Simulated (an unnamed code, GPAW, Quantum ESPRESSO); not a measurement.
# Bands by layer and vacuum level of monolayer T-SnSe2, part 2 of 3

Wanted: the bands by layer, the work function or ionisation potential, and valence spectra of monolayer T-SnSe2. Spin–orbit coupling is left out of the bands unless a step names it.

unnamed code, Quantum ESPRESSO 7.5 and GPAW 26.7.0; DFT, PBE, plane-wave PAW, default files, scalar-relativistic (the session's first sound run).

So far, gap on the k-mesh (eV): step 2 (the crystal that the slab is cut from) 0.725.

### 5. The same cell in Quantum ESPRESSO

This step: DFT, PBE, plane waves, ultrasoft GBRV pseudopotentials, scalar-relativistic (Quantum ESPRESSO 7.5).

The main run's cell is run in Quantum ESPRESSO, with other potentials, to see which digits hang on the program.

scf.in

```
&control
  calculation = 'scf'
  prefix = 'pes'
  outdir = './tmp'
  pseudo_dir = './pp'
  tprnfor = .true.
/
&system
  ibrav = 0
  nat = 3
  ntyp = 2
  ecutwfc = 40.0
  ecutrho = 200.0
  occupations = 'smearing'
  nbnd = 21
  smearing = 'fd'
  degauss = 0.00147
/
&electrons
  conv_thr = 3e-09
  mixing_beta = 0.3
  electron_maxstep = 120
  mixing_mode = 'local-TF'
/
ATOMIC_SPECIES
Se 78.9710 se_pbe_v1.uspp.F.UPF
Sn 118.7100 sn_pbe_v1.4.uspp.F.UPF
CELL_PARAMETERS angstrom
 3.828682388 0.000000000 -0.000000000
 -1.914341194 3.315736211 0.000000000
 -0.000000000 0.000000000 18.055728000
ATOMIC_POSITIONS crystal
Se 0.333333333 0.666666667 0.588548654
Sn 0.000000000 -0.000000000 0.500000000
Se 0.666666667 0.333333333 0.411451346
K_POINTS automatic
12 12 1 0 0 0
```

Started as:

```sh
$ OMP_NUM_THREADS=1 mpirun -n 8 pw.x -nk 8 -in scf.in > scf.out
```

This step gave:

| Quantity | Value |
| --- | --- |
| free energy | -3354.0286 eV |
| Fermi energy | -1.357 eV |
| gap on the k-mesh | 0.7762 eV |

### 6. Quantum ESPRESSO: planar potential

pp.x writes the bare plus Hartree potential and average.x takes its planar mean, whose flat part in the vacuum is the vacuum level.

pp.in

```
&inputpp
  prefix = 'pes'
  outdir = './tmp'
  filplot = 'v.dat'
  plot_num = 11
/
```

average.in

```
1
v.dat
1.0
400
3
3.779
```

Started as:

```sh
$ OMP_NUM_THREADS=1 pp.x -in pp.in > pp.out
$ OMP_NUM_THREADS=1 average.x < average.in > average.out
```

Numbers from this step:

- ionisation potential, upper face: 5.982 eV
- upper vacuum level less the lowest empty level (Kohn–Sham affinity): 5.206 eV
- ionisation potential, lower face: 5.982 eV

From the valence-band maximum. Table of planar mean, electrostatic potential by z:

```tsv
z (Å)	planar mean, electrostatic potential (eV)
0	5.98
1	5.98
2	5.98
3	5.98
4	5.98
5	5.95
6	5.39
7	-4.50
8	-4.71
9	-11.1
10	-4.20
11	-5.68
12	5.28
13	5.95
14	5.98
15	5.98
16	5.98
17	5.98
18	5.98
```

### 7. Projected DOS and spectra

projwfc.x splits the states by atom and shell, which the spectra need, since each shell has its own cross section.

projwfc.in

```
&projwfc
  prefix = 'pes'
  outdir = './tmp'
  filpdos = 'pes'
  ngauss = 0
  degauss = 0.00882
  DeltaE = 0.05
  Emin = -31.36
  Emax = 10.64
/
```

Started as:

```sh
$ OMP_NUM_THREADS=1 mpirun -n 8 projwfc.x -in projwfc.in > projwfc.out
```

Numbers from this step:

```yaml
gap_from_the_dos_mesh: 0.776 eV
share_of_occupied_states_in_no_projected_shell: 0.0038 of the occupied states in the window
```

### 8. Quantum ESPRESSO: bands

The bands are solved at chosen points on the fixed potential, and their plane-wave coefficients give each state's share by layer.

bands.in

```
&control
  calculation = 'bands'
  prefix = 'pes'
  outdir = './tmp'
  pseudo_dir = './pp'
  verbosity = 'high'
/
&system
  ibrav = 0
  nat = 3
  ntyp = 2
  ecutwfc = 40.0
  ecutrho = 200.0
  occupations = 'smearing'
  nbnd = 21
  smearing = 'fd'
  degauss = 0.00147
/
&electrons
  conv_thr = 3e-09
  mixing_beta = 0.3
  electron_maxstep = 120
  mixing_mode = 'local-TF'
  diago_full_acc = .true.
/
ATOMIC_SPECIES
Se 78.9710 se_pbe_v1.uspp.F.UPF
Sn 118.7100 sn_pbe_v1.4.uspp.F.UPF
CELL_PARAMETERS angstrom
 3.828682388 0.000000000 -0.000000000
 -1.914341194 3.315736211 0.000000000
 -0.000000000 0.000000000 18.055728000
ATOMIC_POSITIONS crystal
Se 0.333333333 0.666666667 0.588548654
Sn 0.000000000 -0.000000000 0.500000000
Se 0.666666667 0.333333333 0.411451346
K_POINTS crystal
48
 0.33333333 0.33333333 0.00000000 1
 0.31666667 0.31666667 0.00000000 1
 0.30000000 0.30000000 0.00000000 1
 0.28333333 0.28333333 0.00000000 1
 0.26666667 0.26666667 0.00000000 1
 0.25000000 0.25000000 0.00000000 1
 ! [... 40 more points ...]
 0.36666667 0.26666667 0.00000000 1
 0.35000000 0.30000000 0.00000000 1
```

Started as:

```sh
$ OMP_NUM_THREADS=1 mpirun -n 8 pw.x -nk 8 -in bands.in > bands.out
```

A(k,E), total over k along the path and E. Zero: valence-band maximum.

Values in eV⁻¹, 12 rows by 16 columns, each cell a mean:
```
1.25 1.08 1.22 1.62 1.59 1.51 1.84 1.70 1.62 1.01 0.85 0.96 0.99 1.36 1.43 1.29
0.10 0.14 0.19 0.26 0.75 1.20 0.70 0.97 0.95 0.79 0.71 0.74 0.75 0.36 0.13 0.10
0.13 0.16 0.24 0.42 0.62 0.47 0.68 0.50 0.52 0.24 0.12 0.10 0.10 0.09 0.11 0.13
0.76 0.75 0.69 0.53 0.38 0.65 0.85 0.79 0.54 0.74 0.65 0.26 0.17 0.44 0.76 0.76
0.14 0.15 0.15 0.16 0.22 0.40 0.66 0.55 0.42 0.34 0.45 0.80 0.86 0.56 0.18 0.14
1.09 0.94 0.96 1.34 1.73 2.17 2.88 2.61 1.61 1.31 1.42 1.47 1.48 1.43 1.18 1.12
0.66 0.85 1.22 1.22 1.46 1.77 0.91 1.24 1.94 1.69 1.08 0.72 0.61 0.50 0.63 0.64
0.54 0.95 0.94 1.28 1.03 0.17 0.11 0.13 0.51 0.84 0.95 1.24 1.35 1.47 1.09 0.54
1.95 1.50 1.19 0.52 0.12 0.07 0.06 0.06 0.09 0.39 0.78 0.50 0.29 0.41 1.20 1.94
0.20 0.20 0.14 0.10 0.10 0.12 0.12 0.12 0.11 0.10 0.16 0.48 0.68 0.63 0.36 0.21
0.09 0.11 0.24 0.64 0.74 0.73 0.73 0.73 0.74 0.72 0.40 0.14 0.11 0.10 0.10 0.09
0.71 0.74 0.64 0.23 0.09 0.07 0.07 0.07 0.08 0.13 0.47 0.73 0.73 0.73 0.72 0.71
```
Columns: k along the path (Å⁻¹) from 0 to 2.59; rows upwards: E (eV) from -7.30 to 5.37.

Peaks of A(k,E) at the labelled points: for each region the eleven nearest the zero at most, each over 6 % of that point's highest, and the highest may be left out; weight and spread sum the levels within three half widths or 0.3 eV, so near peaks share levels. Peaks of the spectral function, the first 40 of 56 rows:

```tsv
point	weight on	E (eV)	A (1/eV)	weight near the peak	rms spread of levels (eV)
K	total	-7.08	1.61	1	0
K	total	-3.62	3.583	3	0.172
K	total	-0.86	3.219	2	0
K	total	1.8	1.625	1	0
K	total	5.22	3.194	2	0
K	top	-7.08	0.204	0.125	0
K	top	-3.62	0.927	0.824	0.179
K	top	-3.3	0.722	0.824	0.179
K	top	-0.86	1.082	0.673	0
K	top	1.8	0.571	0.353	0
K	top	5.22	0.821	0.513	0
K	middle	-7.08	0.529	0.331	0
K	middle	-3.62	0.702	0.463	0.092
K	middle	-0.86	0.281	0.173	0
K	middle	1.8	0.263	0.162	0
K	middle	5.22	0.9	0.565	0
Γ	total	-5.64	1.607	1	0
Γ	total	-1.14	1.956	1	0
Γ	total	-0.44	4.031	4	0.192
Γ	total	-0.08	3.975	4	0.192
Γ	total	1.58	1.725	1	0
Γ	total	3.12	1.721	1	0
Γ	total	4.62	3.371	2	0
Γ	top	-5.64	0.421	0.262	0
Γ	top	-1.14	0.609	0.311	0
Γ	top	-0.44	1.27	1.313	0.192
Γ	top	-0.08	1.349	1.313	0.192
Γ	top	1.58	0.404	0.23	0
Γ	top	3.12	0.383	0.222	0
Γ	top	4.62	0.577	0.329	0
Γ	middle	-5.64	0.459	0.288	0
Γ	middle	-1.14	0.155	0.077	0
Γ	middle	-0.44	0.357	0.299	0.184
Γ	middle	1.58	0.242	0.143	0
Γ	middle	3.12	0.21	0.116	0
Γ	middle	4.62	1.109	0.691	0
M	total	-6.98	1.612	1	0
M	total	-4.38	1.643	1	0
M	total	-2.26	2.962	2	0.064
M	total	-0.72	2.009	2	0.202
```

Levels are drawn here with a half width of 0.2 eV, so heights of A(k,E) don't compare between steps with other widths.

### 9. GPAW, plane waves

This step: DFT, PBE, PAW datasets of GPAW, plane waves, scalar-relativistic (GPAW 26.7.0).

GPAW, with its own PAW datasets and plane waves, is a further check on the main run's cell.

run.py

```python
import json
import numpy as np
from ase import Atoms
from ase.parallel import paropen
from gpaw import GPAW, PW, FermiDirac, Mixer, MixerDif, setup_paths

atoms = Atoms(['Se', 'Sn', 'Se'],
              cell=[[3.828682, 0.0, -0.0], [-1.914341, 3.315736, 0.0], [-0.0, 0.0, 18.055728]],
              scaled_positions=[[0.333333, 0.666667, 0.588549], [0.0, -0.0, 0.5], [0.666667, 0.333333, 0.411451]],
              pbc=(True, True, True))
params = dict(mode=PW(420),
              xc='PBE',
              kpts={'size': (12, 12, 1), 'gamma': True},
              occupations=FermiDirac(0.02),
              nbands=-8,
              maxiter=200,
              txt='gs.txt',
              mixer=Mixer(0.05, 8, 80))
atoms.calc = calc = GPAW(**params)
atoms.get_potential_energy()
ef = calc.get_fermi_level()
nk, ns = len(calc.get_ibz_k_points()), calc.get_number_of_spins()
out = dict(free=atoms.get_potential_energy(force_consistent=True), ef=ef, nel=calc.get_number_of_electrons(), cell=atoms.cell[:], frac=atoms.get_scaled_positions(wrap=False),
           eig=[[calc.get_eigenvalues(k, s) for k in range(nk)] for s in range(ns)], forces=atoms.get_forces(apply_constraint=False))
out['v'] = calc.get_electrostatic_potential().mean(axis=(0, 1))
out['site_potential'] = calc.get_atomic_electrostatic_potentials()
dos = calc.dos(shift_fermi_level=False)
e = ef + np.arange(-30, 12, 0.05)
out['e'], out['dos'] = e - ef, dos.raw_dos(e, width=0.12)
kpts = [[0.333333, 0.333333, 0.0], [0.316667, 0.316667, 0.0], [0.3, 0.3, 0.0], [0.283333, 0.283333, 0.0], ..., [0.35, 0.3, 0.0]]  # list cut here
bands = calc.fixed_density(kpts=kpts, symmetry='off', txt='bands.txt', convergence={'bands': -2})
out['band_e'] = [[bands.get_eigenvalues(k, s) for k in range(len(kpts))] for s in range(ns)]
bands.write('bands.gpw', mode='all')
with paropen('out.json', 'w') as f:
    json.dump(out, f, default=lambda a: a.tolist())
```

Started as:

```sh
$ OMP_NUM_THREADS=1 mpirun -n 8 gpaw python run.py > run.log
```

Numbers from this step:

- free energy: -11.97 eV
- Fermi energy: -1.864 eV
- gap on the k-mesh: 0.7914 eV
- ionisation potential, upper face: 5.990 eV
- upper vacuum level less the lowest empty level (Kohn–Sham affinity): 5.199 eV
- ionisation potential, lower face: 5.990 eV

A(k,E), total over k along the path and E. Zero: valence-band maximum.

Values in eV⁻¹, 12 rows by 16 columns, each cell a mean:
```
1.56 1.10 1.32 1.78 1.70 1.51 1.93 1.77 1.72 0.92 0.73 0.90 0.92 1.37 1.68 1.61
0.04 0.06 0.08 0.11 0.68 1.23 0.44 0.85 0.95 0.87 0.83 0.86 0.84 0.30 0.05 0.04
0.05 0.07 0.12 0.37 0.74 0.36 0.70 0.37 0.44 0.12 0.05 0.04 0.04 0.04 0.05 0.05
0.89 0.85 0.81 0.57 0.23 0.69 0.91 0.87 0.53 0.84 0.74 0.15 0.08 0.44 0.87 0.89
0.06 0.06 0.06 0.07 0.09 0.18 0.32 0.29 0.25 0.16 0.27 0.84 0.91 0.52 0.08 0.06
1.27 0.96 0.93 1.48 1.83 2.33 3.35 2.96 1.72 1.53 1.67 1.68 1.66 1.65 1.33 1.35
0.55 0.88 1.35 1.24 1.54 2.04 0.95 1.33 2.13 1.81 1.01 0.46 0.30 0.23 0.48 0.47
0.40 0.94 0.92 1.38 1.09 0.07 0.04 0.05 0.49 0.76 0.96 1.44 1.59 1.71 1.13 0.40
2.28 1.71 1.33 0.45 0.05 0.03 0.02 0.02 0.04 0.37 0.86 0.46 0.14 0.22 1.32 2.27
0.08 0.09 0.06 0.04 0.04 0.05 0.05 0.05 0.05 0.04 0.07 0.51 0.83 0.78 0.25 0.09
0.04 0.05 0.17 0.77 0.85 0.84 0.82 0.82 0.86 0.86 0.44 0.06 0.05 0.04 0.04 0.04
0.86 0.86 0.74 0.14 0.04 0.03 0.03 0.03 0.03 0.06 0.47 0.86 0.86 0.84 0.83 0.87
```
Columns: k along the path (Å⁻¹) from 0 to 2.59; rows upwards: E (eV) from -7.29 to 5.37.

Peaks of A(k,E) at the labelled points: for each region the eleven nearest the zero at most, each over 6 % of that point's highest, and the highest may be left out; weight and spread sum the levels within three half widths or 0.3 eV, so near peaks share levels. Peaks of the spectral function, the first 40 of 65 rows:

```tsv
point	weight on	E (eV)	A (1/eV)	weight near the peak	rms spread of levels (eV)
K	total	-7.07	3.936	1	0
K	total	-3.63	8.073	2	0
K	total	-3.27	4.31	1	0
K	total	-0.87	7.892	2	0
K	total	1.81	3.993	1	0
K	total	5.23	7.959	2	0
K	top	-7.07	0.475	0.12	0
K	top	-3.63	2.09	0.514	0
K	top	-3.27	1.4	0.332	0
K	top	-0.87	2.718	0.689	0
K	top	1.81	1.311	0.329	0
K	top	5.23	2.018	0.507	0
K	middle	-7.07	1.703	0.433	0
K	middle	-3.63	1.992	0.502	0
K	middle	-3.27	0.319	0.056	0
K	middle	-0.87	0.814	0.206	0
K	middle	1.81	0.961	0.241	0
K	middle	5.23	2.61	0.656	0
Γ	total	-5.61	3.953	1	0
Γ	total	-1.15	4.123	1	0
Γ	total	-0.45	8.319	2	0
Γ	total	-0.07	8.276	2	0
Γ	total	1.61	4.018	1	0
Γ	total	3.13	4.006	1	0
Γ	total	4.63	8.032	2	0
Γ	top	-5.61	0.98	0.248	0
Γ	top	-1.15	1.302	0.316	0
Γ	top	-0.45	2.66	0.636	0
Γ	top	-0.07	2.978	0.724	0
Γ	top	1.61	0.903	0.224	0
Γ	top	3.13	0.915	0.228	0
Γ	top	4.63	1.305	0.323	0
Γ	middle	-5.61	1.419	0.359	0
Γ	middle	-1.15	0.426	0.103	0
Γ	middle	-0.45	1.003	0.246	0
Γ	middle	-0.07	0.552	0.128	0
Γ	middle	1.61	0.91	0.228	0
Γ	middle	3.13	0.651	0.161	0
Γ	middle	4.63	3.347	0.84	0
M	total	-6.95	3.965	1	0
```

From the valence-band maximum. Table of planar mean, electrostatic potential by z:

z (Å), planar mean, electrostatic potential (eV) and a bar from the least value:
```
      0.0        6.0 ##############################
      0.5        6.0 ##############################
      1.0        6.0 ##############################
      1.5        6.0 ##############################
      2.0        6.0 ##############################
      2.5        6.0 ##############################
      3.0        6.0 ##############################
      3.5        6.0 ##############################
      4.0        6.0 ##############################
      4.5        6.0 ##############################
      5.0        6.0 ##############################
      5.5        5.9 ##############################
      6.0        5.4 #############################
      6.5        3.4 ##########################
      7.0       -4.4 ###############
      7.5      -13.3 #
      8.0       -4.5 ##############
      8.5       -6.5 ###########
      9.0      -14.2 
      9.5       -7.5 ##########
     10.0       -4.0 ###############
     10.5      -12.7 ##
     11.0       -5.9 ############
     11.5        2.9 #########################
     12.0        5.3 #############################
     12.5        5.8 ##############################
     13.0        6.0 ##############################
     13.5        6.0 ##############################
     14.0        6.0 ##############################
     14.5        6.0 ##############################
     15.0        6.0 ##############################
     15.5        6.0 ##############################
     16.0        6.0 ##############################
     16.5        6.0 ##############################
     17.0        6.0 ##############################
     17.5        6.0 ##############################
```

The DOS has structure finer than the step of the table below, so its rows give means over 1 eV, whole bins alone (the curve runs from -22.5 to 6.21 eV). Peaks (eV: height): -21.1: 43.3, -11.6: 5.76, -0.8: 5.32, 5.3: 5.91.

Table of DOS by E, zero at the valence-band maximum; means over each step:

E (eV), DOS (states/eV/cell) and a bar:
```
      -21       10.0 ##############################
      -20        0.0 
      -19        0.0 
      -18        0.0 
      -17        0.0 
      -16        0.0 
      -15        0.0 
      -14        0.0 
      -13        0.8 ##
      -12        2.8 ########
      -11        0.4 #
      -10        0.0 
       -9        0.0 
       -8        0.0 
       -7        1.0 ###
       -6        1.0 ###
       -5        0.0 
       -4        1.3 ####
       -3        1.6 #####
       -2        2.2 #######
       -1        3.4 ##########
        0        1.5 ####
        1        0.6 ##
        2        1.4 ####
        3        0.0 
        4        1.2 ###
        5        3.2 #########
```

Levels are drawn here with a half width of 0.08 eV, so heights of A(k,E) don't compare between steps with other widths.

[end of part 2 of 3]

[Logs are printed without paths, hosts, clocks, repeated set-up lines and the standing remarks that a program may print on its own settings, such as how far it seeks lower states.]

[Hosts, paths, dates, database ids (printed as entryN), source tags and the programs' standing remarks are cut or masked in the printed files.]

[Maps of the electrostatic potential energy from the unnamed code leave out the sawtooth potential of an applied field or a dipole correction, so their vacuum need not be flat; work functions include it.]
